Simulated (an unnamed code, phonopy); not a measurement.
# SrO: free energy at 300 K against volume, fitted and tested on a withheld row

The database entry behind the starting cell differs from later determinations by our own check (about 0.5 % short), so it need not match the best structure at ambient conditions.

System: SrO, 1 Sr and 1 O in the cell, space group Fm-3m. From the study “How SrO (Fm-3m) expands on warming”.

Method: DFT PBE+D3(BJ), scalar-relativistic, plane waves, PAW (unnamed code). Settings shared by all rows: 8×8×8 k-mesh, fixed occupations.

Computed values, one withheld:

```tsv
volume (Å³/atom)	free energy at 300 K (meV/atom)
17.07	5.61
17.327	4.66
17.613	5.91
17.892	9.24
18.174	?
18.461	21.78
```

Fit the rows given and predict the free energy at 300 K at volume = 18.174 Å³/atom.

**Law.** Energy against volume follows the Birch–Murnaghan form, which is a polynomial in the Eulerian strain: second order (which fixes B′ at 4), a parabola in t = (V/17.892)^(−2/3) − 1. In symbols, E = c0 + c1 t + c2 t², with free energy at 300 K in meV/atom.

**Fit.** Least squares on 5 rows gives c0 = 9.2245, c1 = -413.668 and c2 = 9413.15.

```tsv
volume (Å³/atom)	t	computed	fit	computed − fit
17.07	0.031851	5.61	5.598	0.012
17.327	0.021622	4.66	4.681	-0.021
17.613	0.010533	5.91	5.912	-0.002
17.892	0	9.24	9.225	0.015
18.461	-0.020655	21.78	21.785	-0.005
```

The slope vanishes at t = 0.02197, so the minimum lies at V = 17.892 × (1 + t)^(−3/2) = 17.32 Å³/atom. There B = V d²E/dV² = (4/9)(1 + t)² (d²E/dt²) / V = 80.8 GPa.

**Prediction.** At volume = 18.174 Å³/atom, t = -0.010371, so the law predicts 14.527 meV/atom. The computed value is 14.56 meV/atom, 0.033 above the prediction. The row lies between fitted rows, so this is an interpolation. The miss is 2.5 times the rms residual of the fit, 0.013.

Wall times in the study that this comes from, which may hold more runs than are used here (unnamed code, PBE+D3(BJ), SrO, 2 atoms, k-mesh 8×8×8), all on 4 threads of Arm Neoverse V1, shared host:

| run | cutoff | q-mesh | wall time |
| --- | --- | --- | --- |
| cell relaxation | 420 eV | – | 2.6 s |
| DFPT phonons and thermal expansion | 487.2 eV | 4×4×4 | 9.2 min |

[Logs are printed without paths, hosts, clocks, repeated set-up lines and the standing remarks that a program may print on its own settings, such as how far it seeks lower states.]

[Hosts, paths, dates, database ids (printed as entryN), source tags and the programs' standing remarks are cut or masked in the printed files.]

[A step with changed settings may run another functional than the one named; its input shows which.]
